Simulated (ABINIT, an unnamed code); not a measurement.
# A GW chain in ABINIT: LiBr (P6_3mc)

How does a plane-wave GW calculation on LiBr (P6_3mc) run from the first input to the gap?

Main program and level: ABINIT 10.8.3; LDA and many-body steps on it, plane waves.

## 1. Starting point

The structure is hexagonal, space group P6_3mc (No. 186). Conventional cell: a = 4.140 Å, b = 4.140 Å, c = 6.693 Å, α = 90.00°, β = 90.00°, γ = 120.00°. Li has 4 Br at 2.52 to 2.54 Å nearest. Nearest to Br lie 4 Li at 2.52 to 2.54 Å. Farther neighbours and most contacts between anions are not listed.

The cell and positions are those that the Materials Project relaxed with its own functionals (PBE, PBE+U or r2SCAN), kept fixed. This is not the form that LiBr usually takes at ambient conditions.

## 2. Ground state

This step: ABINIT 10.8.3; DFT, LDA, plane waves, norm-conserving pseudopotentials.

The ground-state density comes first.

File run.abi:

```
acell 3*1.0 Angstrom
rprim 
  4.139870978409 -0.000000000002 0.000000000000
  -2.069935489203 3.585233435693 0.000000000000
  0.000000000000 0.000000000000 6.693291490000
ntypat 2
znucl 3 35
natom 4
typat 1 1 2 2
xred 
  0.666666666667 0.333333333333 0.876875240000
  0.333333333333 0.666666666667 0.376875240000
  0.666666666667 0.333333333333 0.498122760000
  0.333333333333 0.666666666667 0.998122760000
pp_dirpath "pseudos"
pseudos "Li.upf, Br.upf"
ecut 33
ngkpt 6 6 4
nshiftk 1
shiftk 0 0 0
kptopt 1
chksymbreak 0
nband 16
occopt 1
tolvrs 1e-10
nstep 60
prtwf 0
optforces 0
optstress 0
indata_prefix "in"
outdata_prefix "out"
tmpdata_prefix "tmp"
```

Run with:

```
OMP_NUM_THREADS=1 mpirun -n 4 abinit run.abi > log
```

Numbers of over 12 decimals in the logs are rounded to 6 here.

The program printed:

```text
.Version 10.8.3 of ABINIT. v10.8.2 released Aug 2026.

 Symmetries : space group P6_3 m c (#186); Bravais hP (primitive hexag.)
================================================================================
 Values of the parameters that define the memory need of the present run
     intxc =       0    ionmov =       0      iscf =       7    lmnmax =       6
     lnmax =       6     mgfft =      72  mpssoang =       3    mqgrid =    3271
     natom =       4  nloc_mem =       1    nspden =       1   nspinor =       1
    nsppol =       1      nsym =      12    n1xccc =    2501    ntypat =       2
    occopt =       1   xclevel =       1
-    mband =          16        mffmem =           1         mkmem =           6
       mpw =        6102          nfft =      145800          nkpt =          21
================================================================================
  Rough estimation (10% accuracy) of disk space for files :
================================================================================

--------------------------------------------------------------------------------
------------- Echo of variables that govern the present computation ------------
--------------------------------------------------------------------------------
 -outvars: echo values of preprocessed input variables --------
            acell      1.8897261259E+00  1.8897261259E+00  1.8897261259E+00 Bohr

      chksymbreak           0
             ecut      3.30000000E+01 Hartree
-          fftalg         312

              ixc       -1012
              kpt      0.00000000E+00  0.00000000E+00  0.00000000E+00
                       1.66666667E-01  0.00000000E+00  0.00000000E+00
                       3.33333333E-01  0.00000000E+00  0.00000000E+00
                       5.00000000E-01  0.00000000E+00  0.00000000E+00
                       1.66666667E-01  1.66666667E-01  0.00000000E+00
                       3.33333333E-01  1.66666667E-01  0.00000000E+00
                       3.33333333E-01  3.33333333E-01  0.00000000E+00
                       0.00000000E+00  0.00000000E+00  2.50000000E-01
                       1.66666667E-01  0.00000000E+00  2.50000000E-01
   [... 10 further rows ...]
                       3.33333333E-01  1.66666667E-01  5.00000000E-01
                       3.33333333E-01  3.33333333E-01  5.00000000E-01
         kptrlatt        6    0    0      0    6    0      0    0    4
          kptrlen      4.69393341E+01
P           mkmem           6
            natom           4
            nband          16
            ngfft          45      45      72
             nkpt          21
            nstep          60
             nsym          12
           ntypat           2
              occ      2.000000  2.000000  2.000000  2.000000  2.000000  2.000000
                       2.000000  2.000000  2.000000  2.000000  0.000000  0.000000
                       0.000000  0.000000  0.000000  0.000000
        optforces           0
        optstress           0
            prtwf           0
            rprim      4.1398709784E+00 -2.0000000000E-12  0.0000000000E+00
[...]
spgroup         186

           tolvrs      1.00000000E-10

             xred      6.6666666667E-01  3.3333333333E-01  8.7687524000E-01
[...]
znucl        3.00000   35.00000

================================================================================

 chkinp: Checking input parameters for consistency.

================================================================================
== DATASET  1 ==================================================================
-   mpi_nproc: 4, omp_nthreads: 1 (-1 if OMP is not activated)

--- !DatasetInfo
iteration_state: {dtset: 1, }
dimensions: {natom: 4, nkpt: 21, mband: 16, nsppol: 1, nspinor: 1, nspden: 1, mpw: 6102, }
cutoff_energies: {ecut:  33.0, pawecutdg:  -1.0, }
electrons: {nelect:   2.00000000E+01, charge:   0.00000000E+00, occopt:   1.00000000E+00, tsmear:   1.00000000E-02, }

 Real(R)+Recip(G) space primitive vectors, cartesian coordinates (Bohr,Bohr^-1):
 R(1)=  7.8232223  0.0000000  0.0000000  G(1)=  0.1278246  0.0737995  0.0000000
 R(2)= -3.9116112  6.7751093  0.0000000  G(2)=  0.0000000  0.1475991  0.0000000
 R(3)=  0.0000000  0.0000000 12.6484878  G(3)=  0.0000000  0.0000000  0.0790608
 Unit cell volume ucvol=  6.7041016E+02 bohr^3
 Angles (23,13,12)=  9.00000000E+01  9.00000000E+01  1.20000000E+02 degrees

 getcut: wavevector=  0.0000  0.0000  0.0000  ngfft=  45  45  72
         ecut(hartree)=     33.000   => boxcut(ratio)=   2.17493

--- Pseudopotential description ------------------------------------------------
- Li Generated using ONCVPSP code by D. R. Hamann
-  3.00000   3.00000  180309                  znucl, zion, pspdat
12 -1012 1 -1 1944                            pspcod,pspxc,lmax,lloc,mmax
     nproj     2     2     0
  pspatm : epsatm=    2.61415252
         --- l  ekb(1:nproj) -->
[...]
pspatm: atomic psp has been read  and splines computed

- Br Generated using ONCVPSP code by D. R. Hamann
- 35.00000   7.00000  180309                  znucl, zion, pspdat
12 -1012 2 -1 1084                            pspcod,pspxc,lmax,lloc,mmax
     nproj     2     2     2
  pspatm : epsatm=   10.24179696
         --- l  ekb(1:nproj) -->
[...]
pspatm: atomic psp has been read  and splines computed

   5.14237979E+02                                ecore*ucvol(ha*bohr**3)
--------------------------------------------------------------------------------

_setup2: Arith. and geom. avg. npw (full set) are    6071.243    6071.232

================================================================================

--- !BeginCycle
iteration_state: {dtset: 1, }
solver: {iscf: 7, nstep: 60, nline: 4, wfoptalg: 0, }
tolerances: {tolvrs: 1.00E-10, }

     iter   Etot(hartree)      deltaE(h)  residm     vres2
 ETOT  1  -45.994863303141    -4.599E+01 5.530E-02 3.669E+01
 ETOT  2  -46.025474252945    -3.061E-02 1.065E-03 2.214E+00
 ETOT  3  -46.025802125326    -3.279E-04 2.752E-04 5.830E-02
 ETOT  4  -46.025805007698    -2.882E-06 2.010E-04 4.346E-03
 ETOT  5  -46.025805171456    -1.638E-07 1.237E-04 2.347E-04
 ETOT  6  -46.025805179995    -8.539E-09 1.352E-04 8.517E-06
 ETOT  7  -46.025805180161    -1.662E-10 7.203E-05 3.848E-07
 ETOT  8  -46.025805180177    -1.611E-11 9.753E-05 1.397E-08
 ETOT  9  -46.025805180177    -3.411E-13 7.731E-05 6.615E-10
 ETOT 10  -46.025805180177     5.969E-13 1.658E-04 2.911E-11

 At SCF step   10       vres2   =  2.91E-11 < tolvrs=  1.00E-10 =>converged.

--- !ResultsGS
iteration_state: {dtset: 1, }
comment   : Summary of ground state results
lattice_vectors:
- [  7.8232223,  -0.0000000,   0.0000000, ]
- [ -3.9116112,   6.7751093,   0.0000000, ]
- [  0.0000000,   0.0000000,  12.6484878, ]
lattice_lengths: [   7.82322,    7.82322,   12.64849, ]
lattice_angles: [ 90.000,  90.000, 120.000, ] # degrees, (23, 13, 12)
lattice_volume:   6.7041016E+02
convergence: {deltae:  5.969E-13, res2:  2.911E-11, residm:  1.658E-04, diffor:  0.000E+00, }
etotal    :  -4.60258052E+01
entropy   :   0.00000000E+00
fermie    :  -3.84815354E-02
cartesian_stress_tensor: null
pressure_GPa: null
xred      :
- [  6.6667E-01,   3.3333E-01,   8.7688E-01, Li]
- [  3.3333E-01,   6.6667E-01,   3.7688E-01, Li]
- [  6.6667E-01,   3.3333E-01,   4.9812E-01, Br]
- [  3.3333E-01,   6.6667E-01,   9.9812E-01, Br]
cartesian_forces: null
force_length_stats: {min: null, max: null, mean: null, }

 Integrated electronic density in atomic spheres:
 ------------------------------------------------
 Atom  Sphere_radius  Integrated_density
[...]
4        2.00000          4.25652249
================================================================================

 ----iterations are completed or convergence reached----

 Mean square residual over all n,k,spin=   82.440E-08; max=  16.579E-05
 reduced coordinates (array xred) for    4 atoms
       0.666666666667      0.333333333333      0.876875240000
       0.333333333333      0.666666666667      0.376875240000
       0.666666666667      0.333333333333      0.498122760000
       0.333333333333      0.666666666667      0.998122760000
 rms dE/dt=  0.0000E+00; max dE/dt=  0.0000E+00; dE/dt below (all hartree)
    1       0.000000000000      0.000000000000      0.000000000000
    2       0.000000000000      0.000000000000      0.000000000000
    3       0.000000000000      0.000000000000      0.000000000000
    4       0.000000000000      0.000000000000      0.000000000000

 cartesian coordinates (angstrom) at end:
    1      2.069935     1.195078     5.869182
    2      1e-12     2.390156     2.522536
    3      2.069935     1.195078     3.334081
    4      1e-12     2.390156     6.680727
 length scales=  1.889726125908  1.889726125908  1.889726125908 bohr
              =  1.000000000000  1.000000000000  1.000000000000 angstroms
 prteigrs : about to open file out_EIG
 Fermi (or HOMO) energy (hartree) =  -0.03848   Average Vxc (hartree)=  -0.29564
 Eigenvalues (hartree) for nkpt=  21  k points:
 kpt#   1, nband= 16, wtk=  0.00694, kpt=  0.0000  0.0000  0.0000 (reduced coord)
  -1.60589   -1.60586   -0.51478   -0.50515   -0.12017   -0.05305   -0.05305   -0.04002
  -0.04002   -0.03848    0.13181    0.20650    0.27184    0.27184    0.28569    0.30693
 prteigrs : prtvol=0 or 1, do not print more k-points.

--- !EnergyTerms
iteration_state     : {dtset: 1, }
comment             : Components of total free energy in Hartree
kinetic             :  1.90466001894551E+01
hartree             :  8.30300635053229E+00
xc                  : -1.35678056195349E+01
Ewald energy        : -2.71366649650798E+01
psp_core            :  7.67049804408485E-01
local_psp           : -2.90743041647816E+01
non_local_psp       : -4.36368677517628E+00
total_energy        : -4.60258051801767E+01
total_energy_eV     : -1.25242596204006E+03
band_energy         : -9.35416358846786E+00

== END DATASET(S) ==============================================================
================================================================================

 -outvars: echo values of variables after computation  --------
           etotal     -4.6025805180E+01
            nband          16
             nkpt          21
          spgroup         186
 [... the other variables as echoed above ...]

 Calculation completed.
```

The job ended after 70 s (4 MPI ranks of AMD EPYC 7571, shared host; peak memory 0.42 GiB; 4.7 min of CPU time).

This step gave:

```
total energy               : -1252.4260 eV
gap                        : 4.634 eV
k of the valence top       : 0, 0, 0
k of the conduction bottom : 0, 0, 0
least direct gap           : 4.634 eV
```

The gap is direct, at Γ.

(Part 1 of 3 ends here.)

[Paths, hosts, dates, memory and timing lines, banners, echoed tables and standing remarks are left out of the program output.]

[Logs are printed without paths, hosts, clocks, repeated set-up lines and the standing remarks that a program may print on its own settings, such as how far it seeks lower states.]

[Runs of the session that timed out or met a known fault of the program may be left out.]

[Hosts, paths, dates, database ids (printed as entryN), source tags and the programs' standing remarks are cut or masked in the printed files.]

[G0W0 gaps are taken among the corrected bands and points alone; a level outside them can change the order at an edge.]

[Where the unnamed code stands beside ABINIT at settings called matched, ABINIT's density can come from a denser mesh and the files from another edition; pairs whose starting gaps differed by over 0.03 eV were left out, so agreement reads better than it is.]
